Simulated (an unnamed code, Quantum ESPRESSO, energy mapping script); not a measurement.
Computed results, one entry a study.

```cif
data_nis
_symmetry_space_group_name_H-M 'P6_3/mmc'
_symmetry_Int_Tables_number 194
_cell_length_a 3.4250
_cell_length_b 3.4250
_cell_length_c 5.3400
_cell_angle_alpha 90.000
_cell_angle_beta 90.000
_cell_angle_gamma 120.000
_cell_volume 54.25
loop_
_atom_site_label
_atom_site_type_symbol
_atom_site_symmetry_multiplicity
_atom_site_Wyckoff_symbol
_atom_site_fract_x
_atom_site_fract_y
_atom_site_fract_z
_atom_site_occupancy
Ni1 Ni 2 a 0.00000 0.00000 0.00000 1
S1 S 2 c 0.33333 0.66667 0.25000 1
_calc_subject 'NiS: exchange couplings from total energies'
_calc_method 'PBE with U = 7.2 eV on Ni d, ortho-atomic projectors, GBRV potentials (and 3 further levels or steps)'
_calc_program 'Quantum ESPRESSO 7.5 and energy mapping script 1'
_calc_settings_of_one_run 'cutoff 612.26 eV, 11×11×7 k-mesh, Methfessel-Paxton occupations, smearing width 0.05 eV, collinear spin, GBRV 1.5 ultrasoft, starting moments 2 -2 0 0 μB'
_calc_notes 'The database entry behind the starting cell differs from later determinations by our own check (about 0.4 % short). Level: PBE with U = 7.2 eV on Ni d, ortho-atomic projectors, Quantum ESPRESSO with GBRV potentials. The state is antiferromagnetic; only a few collinear orders were tried. Couplings are for E = −Σ J e·e over ordered pairs of unit vectors. In the fitted orders moments change by up to 10 % against the parallel run of the same cell, so the mapping is rough. With a near shell that the orders cannot separate, no temperature is given.'
_calc_lowest_order_tried 'compensated +− in cell A'
_calc_largest_fitted_value_a_combination_of_shells_ni_ni_at_2p67_a '-53.6 meV'
```

Measured cost of this study's runs, whether or not they are used above (Quantum ESPRESSO's pw.x, SCF, PBE+U, spin-polarised, NiS, 4 atoms, cutoff 612.3 eV), all on 4 MPI ranks of Intel Xeon 6975P-C (Granite Rapids), shared host:

| k-mesh | runs | wall time |
| --- | --- | --- |
| 8×8×5 | 1 | 42 s |
| 11×11×7 | 3 | 96 s to 2 min each |

[Logs and program files are shortened in this print: banners, set-up blocks, solver, clock and traceback lines can be left out without a mark of their own.]

[Logs are printed without paths, hosts, clocks, repeated set-up lines and the standing remarks that a program may print on its own settings, such as how far it seeks lower states.]

[Hosts, paths, dates, database ids (printed as entryN), source tags and the programs' standing remarks are cut or masked in the printed files.]

[Where a cell is said to come from a database of computed structures, the database is the Materials Project.]
